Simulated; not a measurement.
# ScOF (P2_1/c):H_i (+1), local modes and isotope shifts

Aim: the vibrational modes that H_i brings to ScOF (P2_1/c) at charge +1. Model: a cell of 48 host atoms with 1 H put in, relaxed beforehand.

Calculated with an electronic-structure code; plane-wave PAW DFT, PBEsol; finite-displacement force constants among the atoms nearest to a defect, the others at rest.

## 1. Starting point

The cell holds 49 atoms: 16 Sc, 16 O, 16 F and 1 H. Its edges and angles: a = 9.451 Å, b = 8.407 Å, c = 9.451 Å, α = 109.8°, β = 114.3°, γ = 108.8°. It derives from ScOF (space group P2_1/c). Nearest the centre at fractional (0.500, 0.426, 0.547): H49 at 0.73 Å, O32 at 0.92 Å, Sc1 at 1.62 Å, O21 at 2.02 Å, F43 at 2.07 Å, O17 at 2.08 Å, Sc7 at 2.32 Å, Sc12 at 2.33 Å. The cell carries charge +1.

The cell's shortest repeat is 8.4 Å.

## 2. Vibrational modes, charge +1

Forces under small displacements give the force constants. A mode that lives on the defect needs only the atoms around it, at up to six displacements each.

The 14 atoms nearest to the defect's light atom are displaced in turn, the others stay at rest.

The choice cuts a shell of neighbours at 3.24 Å, so modes on the outermost atoms depend on the cut, which can also split degenerate modes.

phon.qp1.n14/input.yaml

```yaml
crystal:
  lattice:
    - [-6.0530124, 5.12448978, 5.14087464]
    - [4.25451339, -5.12448978, 5.1297129]
    - [6.0530124, 5.12448978, -5.14087464]
  atoms:
    - { symbol: Sc, position: [0.36731226392, 0.49098649983, 0.57867364576] }
    - { symbol: Sc, position: [0.37592018658, 0.98965843285, 0.081939873] }
    - { symbol: Sc, position: [0.88108880295, 0.49387490559, 0.08837543127] }
    - { symbol: Sc, position: [0.88332720544, 0.99740682638, 0.58353382803] }
    - { symbol: Sc, position: [0.09019225812, 0.2599879793, 0.13849718652] }
    - { symbol: Sc, position: [0.09135450279, 0.76382765249, 0.64086213498] }
    - { symbol: Sc, position: [0.59289893418, 0.24200757115, 0.65471318455] }
    - { symbol: Sc, position: [0.59041383533, 0.76337391261, 0.13717172298] }
    - { symbol: Sc, position: [0.11994998922, 0.01281009247, 0.4178680167] }
    - { symbol: Sc, position: [0.11765328813, 0.5104870447, 0.91893059342] }
    - { symbol: Sc, position: [0.61761684898, 0.00696014123, 0.92046805705] }
    - { symbol: Sc, position: [0.62636474938, 0.52621875488, 0.40322127737] }
    - { symbol: Sc, position: [0.40387889798, 0.24214097842, 0.86057903902] }
    - { symbol: Sc, position: [0.40306778947, 0.73782107214, 0.35801916238] }
    - { symbol: Sc, position: [0.90515484804, 0.24153032716, 0.35988238292] }
    - { symbol: Sc, position: [0.91142360178, 0.74268172861, 0.86204329824] }
    - { symbol: O, position: [0.38302713024, 0.28135269463, 0.64631067189] }
    - { symbol: O, position: [0.37562286871, 0.77875961692, 0.14464526336] }
    - { symbol: O, position: [0.87817938574, 0.27673173862, 0.14526910157] }
    - { symbol: O, position: [0.87761050753, 0.78221227467, 0.64472540925] }
    - { symbol: O, position: [0.36889223086, 0.47264519968, 0.34963315996] }
    - { symbol: O, position: [0.36361408991, 0.97185855781, 0.85222083736] }
    - { symbol: O, position: [0.86100990803, 0.47239064453, 0.85188225129] }
    - { symbol: O, position: [0.86732648781, 0.97515308976, 0.35007507814] }
    - { symbol: O, position: [0.12101218446, 0.22648644136, 0.3568346694] }
    - { symbol: O, position: [0.11618893989, 0.72125988654, 0.85406342887] }
    - { symbol: O, position: [0.61937593596, 0.22130350908, 0.86301320688] }
    - { symbol: O, position: [0.62093182434, 0.73005960281, 0.35179958275] }
    - { symbol: O, position: [0.13275642296, 0.03198691731, 0.64891548853] }
    - { symbol: O, position: [0.13008586846, 0.52850182536, 0.1494667262] }
    - { symbol: O, position: [0.62957935444, 0.02988579717, 0.14999442018] }
    - { symbol: O, position: [0.6243403644, 0.52241899683, 0.63555381453] }
    - { symbol: F, position: [0.48608729988, 0.29967748452, 0.13169110445] }
    - { symbol: F, position: [0.48230649515, 0.7958137595, 0.63269707784] }
    - { symbol: F, position: [0.98293086673, 0.30068328594, 0.6329786663] }
    - { symbol: F, position: [0.99241367055, 0.80237097553, 0.1355603537] }
    - { symbol: F, position: [0.33174280024, 0.45291893159, 0.93846491687] }
    - { symbol: F, position: [0.33307176719, 0.94681508004, 0.44568587872] }
    - { symbol: F, position: [0.82950648088, 0.45272307384, 0.43545156677] }
    - { symbol: F, position: [0.83057355496, 0.94622667878, 0.93639426099] }
    - { symbol: F, position: [0.01193395218, 0.20362462005, 0.86767583466] }
    - { symbol: F, position: [0.00838822224, 0.70282997354, 0.3681069371] }
    - { symbol: F, position: [0.50513618353, 0.20126357801, 0.37246330057] }
    - { symbol: F, position: [0.5105923035, 0.70007171964, 0.86566197515] }
    - { symbol: F, position: [0.16291193721, 0.04831385676, 0.05938491061] }
    - { symbol: F, position: [0.16135095055, 0.55007567377, 0.561901852] }
    - { symbol: F, position: [0.66501858022, 0.04437274831, 0.56664585877] }
    - { symbol: F, position: [0.66473003095, 0.55119115948, 0.06247011153] }
    - { symbol: H, position: [0.54856787933, 0.38514625055, 0.51927336833] }
  host:
    repeats: [1, 1, 1]
    atoms:
      - { symbol: Sc, position: [0.38002762, 0.48988169, 0.58187465] }
      - { symbol: Sc, position: [0.38002762, 0.98988169, 0.08187465] }
      # ... 46 more atoms of the perfect host
total_charge: 1
basis:
  ecutwfc: 420
  xc_grid: 2
hamiltonian:
  xc: pbesol
kpoints:
  mp_grid: { grid: [1, 1, 1] }
scf:
  occupations: { method: fermi_dirac, width: 0.01 }
  max_iter: 100
output: {}
checkpoint:
  read: "../qp1.relax_smeared.run"
  write: "../phon.qp1.n14.run"
  compress: false
  write_wavefunctions: false
  write_every: 100000
phonons:
  supercell: [1, 1, 1]
  displaced_sites: [0, 6, 11, 15, 16, 19, 20, 22, 31, 32, 37, 38, 42, 48]
```

Command:

```sh
$ dft run input.yaml --threads 4 --pin off --max-ram 7536MiB --backend cpu --events-out ev --progress --plain --runs-dir out
```

Numbers of over 12 decimals in the logs are rounded to 6 here.

The log of the run:

```text
[... repeated set-up lines and file paths are left out, and long positions are rounded to six places ...]
Engine: dft, x86_64-unknown-linux-gnu
Pseudopotentials: kind: paw
Pseudopotential: Sc, paw, valence charge 11, recommended cutoff 420 eV (normal), Sc.paw
Pseudopotential: O, paw, valence charge 6, recommended cutoff 420 eV (normal), O.paw
Pseudopotential: F, paw, valence charge 7, recommended cutoff 420 eV (normal), F.paw
Pseudopotential: H, paw, valence charge 1, recommended cutoff 420 eV (normal), H.paw
Functional definition: PBEsol
  exchange = pbesol_x
  correlation = pbesol_c
Crystal: 49 atoms, lattice volume = 542.398 Å³
Basis set: ecut = 420 eV, 10587 PW (Γ), exchange–correlation on 128×120×128 points (8 copies of the dense FFT grid, shifted against one another)
Bands: 241, of which v1, the nominal top of the filled ones, is band 192 counted from 1 (191 counted from 0)
Symmetry: 1 space group operations
k-points: 1
Non-local potential: Sc, projectors of the file, l = 0: 3, l = 1: 2, l = 2: 3, l = 3: 1
Non-local potential: O, projectors of the file, l = 0: 2, l = 1: 2, l = 2: 1
Non-local potential: F, projectors of the file, l = 0: 2, l = 1: 2, l = 2: 1
Non-local potential: H, projectors of the file, l = 0: 2, l = 1: 1
PAW form: soft (Blöchl's): semilocal exchange-correlation on the pseudo side does not see the compensation charge
PAW frozen core: Sc, regenerated for the run's functional, and the local potential with it (the file was generated under x = pbe(κ = 0.804, μ = 0.219515), c = pbe(β = 0.066725))
PAW frozen core: O, regenerated for the run's functional, and the local potential with it (the file was generated under x = pbe(κ = 0.804, μ = 0.219515), c = pbe(β = 0.066725))
PAW frozen core: F, regenerated for the run's functional, and the local potential with it (the file was generated under x = pbe(κ = 0.804, μ = 0.219515), c = pbe(β = 0.066725))
PAW one-centre angular grid: Sc, 590 points (default); XC on 64 Gauss nodes
PAW one-centre angular grid: O, 110 points (default); XC on 64 Gauss nodes
PAW one-centre angular grid: F, 110 points (default); XC on 64 Gauss nodes
PAW one-centre angular grid: H, 110 points (default); XC on 64 Gauss nodes
Initial density: read from a saved state, or passed on in memory by an earlier SCF of this step, an earlier step, the calling program or the single point that the run made first
Initial wavefunctions: those read from a saved state, or passed on in memory by an earlier step or the calling program
Functional: x = pbesol(κ = 0.804, μ = 0.123457), c = pbesol(β = 0.046)
iter 1 solved again at ethr=5.20e-12 eV; its pass at ethr=3.10e-3 eV (dr2=2.00e-8 eV) is discarded
SCF iter   1: F=—  HF=-55684.417869 eV  |F-HF|=—  |Δ(HF+E_count)|=         —  Δρ=1.81e-6  dr2=2.00e-8  ethr=5.20e-12  ⟨swp⟩=4.0  Hψ=693  notcnv=0
preconditioner: auto → Resta (q_TF=auto, 2.576 Å⁻¹)  ε∞=3.9  [insulator: Δε(μ)=4.658 eV  Ē_g=17.652 eV  σ=0.010 eV  W_gap=1.00  n_scr=154 (ndim 8)  ℏωp=29.9 eV  f_vac=0.062  D(μ)=0.00/eV (n_scr^D=0)  ε∞_Penn≈3.9]
SCF iter   2: F=—  HF=-55684.417869 eV  |F-HF|=—  |Δ(HF+E_count)|=   3.15e-9  Δρ=1.07e-6  dr2=8.35e-9  ethr=5.20e-12  ⟨swp⟩=2.0  Hψ=336  notcnv=0
SCF iter   3: F=—  HF=-55684.417869 eV  |F-HF|=—  |Δ(HF+E_count)|=   4.14e-9  Δρ=9.78e-7  dr2=4.88e-9  ethr=2.17e-12  ⟨swp⟩=2.0  Hψ=353  notcnv=0
SCF iter   4: F=—  HF=-55684.417869 eV  |F-HF|=—  |Δ(HF+E_count)|=  1.75e-10  Δρ=1.31e-7  dr2=9.17e-11  ethr=1.27e-12  ⟨swp⟩=2.0  Hψ=350  notcnv=0
SCF iter   5: F=-55684.417869 eV  HF=-55684.417869 eV  |F-HF|=1.46e-11  |Δ(HF+E_count)|=  6.55e-11  Δρ=8.71e-8  dr2=3.37e-11  ethr=1.00e-12  ⟨swp⟩=5.0  Hψ=710  notcnv=0
SCF 1 converged in 5 iterations: F = -55684.417869 eV  dr2 = 3.37e-11
[...]
SCF 2 converged in 8 iterations: F = -55684.417842 eV  dr2 = 3.54e-12
[...]
SCF 3 converged in 5 iterations: F = -55684.417841 eV  dr2 = 1.85e-12
[...]
SCF 10 converged in 9 iterations: F = -55684.417817 eV  dr2 = 5.55e-12
[...]
SCF 11 converged in 5 iterations: F = -55684.417820 eV  dr2 = 2.15e-12
[...]
SCF 12 converged in 9 iterations: F = -55684.417821 eV  dr2 = 5.20e-12
[...]
SCF 13 converged in 5 iterations: F = -55684.417820 eV  dr2 = 1.57e-12
[...]
SCF 14 converged in 9 iterations: F = -55684.417842 eV  dr2 = 3.41e-12
[...]
SCF 81 converged in 5 iterations: F = -55684.417814 eV  dr2 = 2.16e-12
[...]
SCF 82 converged in 9 iterations: F = -55684.417821 eV  dr2 = 4.52e-12
[...]
SCF 83 converged in 5 iterations: F = -55684.417821 eV  dr2 = 2.31e-12
[...]
SCF 84 converged in 9 iterations: F = -55684.417823 eV  dr2 = 4.62e-12
[...]
SCF 85 converged in 5 iterations: F = -55684.417824 eV  dr2 = 2.36e-12
SCF converged after 5 iterations
Free energy (F): -55684.417869 eV
Harris-Foulkes:  -55684.417869 eV  (|F-HF|=1.46e-11)
Internal energy: -55684.417869 eV  (E = F + TS)
E sigma→0 (E₀):  -55684.417869 eV
Fermi energy:    9.792114 eV
--- Per-component energies (eV) ---
  E_band       = -2826.875302
  E_kinetic    = 10340.566956
  E_local      = -26137.520384  (includes V_loc(G=0)·N_el)
  E_nonlocal   = 3218.549907
  E_hartree    = 9213.064448
  E_xc         = -4119.650325
  E_vxc        = -5232.116320  (∫ρ·V_xc dr)
  E_paw        = -20426.446306  (= ΣΔE_a)
  E_vpaw       = -3442.555687  (= ΣTr[D̂ρ^β])
  E_aug_tail   = 0.071353  (compensation charges beyond the density's cutoff)
  E_ewald      = -27776.361606
  E_core_change = 3.308089  (= ΣΔE_core)
  E_smearing   = -0.000000  (= −TS)
  E_closure    = 0.000000  (closes the sum)
  E_deformation_potential = 17.875804  (in the stress; not in F)
  Σ components = -55684.417869   (vs F -55684.417869, Δ=0.00e0)
--- Forces (eV/Å), atoms counted from 1 ---
  atom   1  Sc     0.00065550    -0.00047242     0.00016875
  atom   2  Sc     0.00484914     0.00013929     0.00048321
  [... 4 atoms left out ...]
  atom   7  Sc    -0.00014916     0.00565913    -0.00723571
  [... 4 atoms left out ...]
  atom  12  Sc    -0.00105148    -0.00284843     0.00065334
  [... 4 atoms left out ...]
  atom  17  O      0.00136876    -0.00127983     0.00051199
  [... 3 atoms left out ...]
  atom  21  O      0.00065831     0.00320350     0.00118005
  [... 3 atoms left out ...]
  atom  25  O      0.00041567     0.00023105     0.00000793
  [... 6 atoms left out ...]
  atom  32  O     -0.00967973    -0.00375936    -0.00589859
  [... 1 atom left out ...]
  atom  34  F     -0.00053819     0.00067234    -0.00143588
  [... 8 atoms left out ...]
  atom  43  F      0.00136924    -0.00008051    -0.00008571
  [... 5 atoms left out ...]
  atom  49  H      0.00526409    -0.00235026     0.00672935
  max |Σ_I F_I| component: 3.01e-6 eV/Å
--- Band table (eV) ---
  k-point 0: bands = ["-39.6684", "-39.5877", "-39.5704", "-39.5375", [... 233 left out ...] "13.9830", "14.0211", "14.0549", "14.1128"]
--- Phonons: 84 displaced members + reference (amplitude 0.0025 Å, Σ member SCF iterations 589) ---
  symmetry images taken by strict's conditions (phonons.symmetry_images: auto; settled by no image being taken that strict refuses)
  force constants formed among 14 of 49 sites (Sc 0, Sc 6, Sc 11, Sc 15, O 16, O 19, O 20, O 22, O 31, F 32, F 37, F 38, F 42, H 48); the other 35 at rest. The modes move the named sites alone.
  the frequencies, the zero-point energy and the sums are of the block with the acoustic sum rule laid on its rows. Row sums over every site: 8.3e-4 eV/Å² at the most
  transpose residual: 3.9e-4 eV/Å²
  largest component of a force at the reference: 9.7e-3 eV/Å on a named site, 4.8e-3 eV/Å on a site at rest
  frequencies among the named sites at Γ of the cell (cm⁻¹): 143.63 164.20 173.11 186.59 201.09 214.77 221.62 224.62 232.25 235.05 261.44 272.61 283.65 287.17 297.16 298.19 309.36 313.87 318.13 322.26 334.07 355.57 361.27 376.96 387.91 409.86 421.15 432.43 [...]
  unstable modes among the named sites: 0
  frequencies as built, with no sum rule (cm⁻¹): 143.62 164.19 173.11 186.59 201.09 214.76 221.62 224.62 232.25 235.05 261.44 272.61 283.65 287.17 297.16 298.19 309.36 313.87 318.12 322.26 334.07 355.57 361.26 376.95 387.91 409.86 421.15 432.43 447.46 451.27 [...]
  zero-point energy: 1.173788 eV/cell   skipped modes (ω ≤ 0): 0
  not written: the harmonic force-constant file, the file of eigenvectors (these modes' are written with the force constants), the density of states and the dispersion, which are of every site
```

Run time: 2 min. Hardware: 4 threads of Intel Xeon 6975P-C (Granite Rapids), shared host; peak memory 0.88 GiB.

Frequencies (cm⁻¹): 144, 164, 173, 187, 201, 215, 222, 225, 232, 235, 261, 273, 284, 287, 297, 298, 309, 314, 318, 322, 334, 356, 361, 377, 388, 410, 421, 432, 447, 451, 463, 484, 485, 495, 506, 543, 556, 562, 574, 834, 1517, 2975.

The highest modes, neighbours within 0.3 cm⁻¹ together, with the atoms that hold the largest share of the mass-weighted motion:

```csv
mode (cm⁻¹),modes,mostly on,share
2975,1,H49,0.93
1517,1,H49,0.99
834,1,H49,0.85
574,1,5 O atoms,0.88
562,1,5 O atoms,0.86
556,1,5 O atoms,0.89
543,1,5 O atoms,0.94
506,1,4 O atoms,0.79
495,1,5 O atoms,0.85
485,1,4 O atoms,0.75
484,1,5 O atoms,0.91
463,1,5 O atoms,0.74
```

Displacements in the mode at 2975 cm⁻¹, the longest set to 1:

```csv
atom,x,y,z
H49,-0.81,-0.26,-0.52
O32,0.05,0.02,0.03
```

The same force constants with one atom's mass changed (harmonic; one of equivalent atoms and modes; a selection: the three modes with most weight on each atom were tried, and rows pass where the shift fits the atom's share). 0.113 u is the muon, whose zero-point motion makes the harmonic value poor.

```csv
atom,mass (u),new mass (u),mode (cm⁻¹),with the new mass (cm⁻¹),old over new
H49,1.008,0.113,2975,8609,0.346
H49,1.008,0.113,1517,4494,0.338
H49,1.008,2.014,2975,2175,1.368
H49,1.008,2.014,1517,1081,1.403
H49,1.008,2.014,834,648,1.286
H49,1.008,3.016,2975,1834,1.622
H49,1.008,3.016,1517,891,1.703
O32,15.999,17.999,562,557,1.009
O32,15.999,17.999,388,380,1.020
O32,15.999,17.999,173,171,1.014
```

## 3. Fewer atoms displaced

How many atoms must move for the mode to settle, and what does each cost?

The input phon.qp1.n1/input.yaml has the atoms of phon.qp1.n14/input.yaml; these sections differ:

```yaml
checkpoint:
  read: "../qp1.relax_smeared.run"
  write: "../phon.qp1.n1.run"
  compress: false
  write_wavefunctions: false
  write_every: 100000
phonons:
  supercell: [1, 1, 1]
  displaced_sites: [48]
```

The log of the run:

```text
[...]
Crystal: 49 atoms, lattice volume = 542.398 Å³
Basis set: ecut = 420 eV, 10587 PW (Γ), exchange–correlation on 128×120×128 points (8 copies of the dense FFT grid, shifted against one another)
Bands: 241, of which v1, the nominal top of the filled ones, is band 192 counted from 1 (191 counted from 0)
[... 1 set-up line as in the run before ...]
k-points: 1
[...]
--- Band table (eV) ---
[...]
force constants formed among 1 of 49 sites (H 48); the other 48 at rest. The modes move the named sites alone.
[...]
transpose residual: 3.2e-4 eV/Å²
[...]
frequencies among the named sites at Γ of the cell (cm⁻¹): 786.23 1506.08 2876.33
  unstable modes among the named sites: 0
  frequencies as built, with no sum rule (cm⁻¹): 786.22 1506.09 2876.33
  zero-point energy: 0.320415 eV/cell   skipped modes (ω ≤ 0): 0
[...]
[key lines of the parts left out:]
SCF converged after 5 iterations
Free energy (F): -55684.417869 eV
Fermi energy:    9.792114 eV
```

The job ended after 10 s (4 threads; peak memory 0.84 GiB; 36 s of CPU time).

The three highest modes against the number of displaced atoms:

```csv
atoms,modes (cm⁻¹),time
1,"2876, 1506, 786",10 s
2,"2975, 1508, 811",19 s
4,"2975, 1512, 818",36 s
8,"2975, 1517, 833",70 s
14,"2975, 1517, 834",2 min
```

## 4. Outcome

```yaml
atoms_displaced: 14
highest_modes: 2975, 1517, 834, 574 cm⁻¹
highest_mode_lies_on: H49, share 0.93
```

In words: The highest mode among the displaced atoms lies at 2975 cm⁻¹, with a share of 0.93 on H49. More than 3 % above the host's highest zone-centre mode (717 cm⁻¹, from a linear-response run of the host's unit cell, which may be at another functional or a lower cutoff, so it is good to some per cent) lie 2975 cm⁻¹ (H49), 1517 cm⁻¹ (H49), 834 cm⁻¹ (H49). A mode above the host's spectrum can't spread into the crystal, and holding atoms can only lower the highest mode, so that one is local unless the host has higher modes off the zone centre. In the relaxed cell the nearest neighbours of H49 are O32 at 1.01 Å, F43 at 1.47 Å and Sc12 at 2.03 Å. Deuterium moves the 2975 cm⁻¹ mode to 2175 cm⁻¹, a ratio of 1.368 against √2 = 1.414 for a hydrogen on a fixed wall. These values are harmonic: anharmonicity lowers a free stretch of hydrogen by some per cent, and for hydrogen in a short hydrogen bond or a bridge it is much larger. The highest mode is within 1 % of its last value from 2 atoms on, at 19 s against 2 min. Limits: harmonic modes at zero temperature, the far atoms held, one cell of 49 atoms sampled at the zone centre, and PBEsol's own bond lengths, which move frequencies by a few per cent.

[Logs are printed without paths, hosts, clocks, repeated set-up lines and the standing remarks that a program may print on its own settings, such as how far it seeks lower states.]

[Hosts, paths, dates, database ids (printed as entryN), source tags and the programs' standing remarks are cut or masked in the printed files.]

[For some hosts the program warned that the k-mesh of the response run may be too coarse for force constants and the static dielectric constant; such warnings are not shown here.]
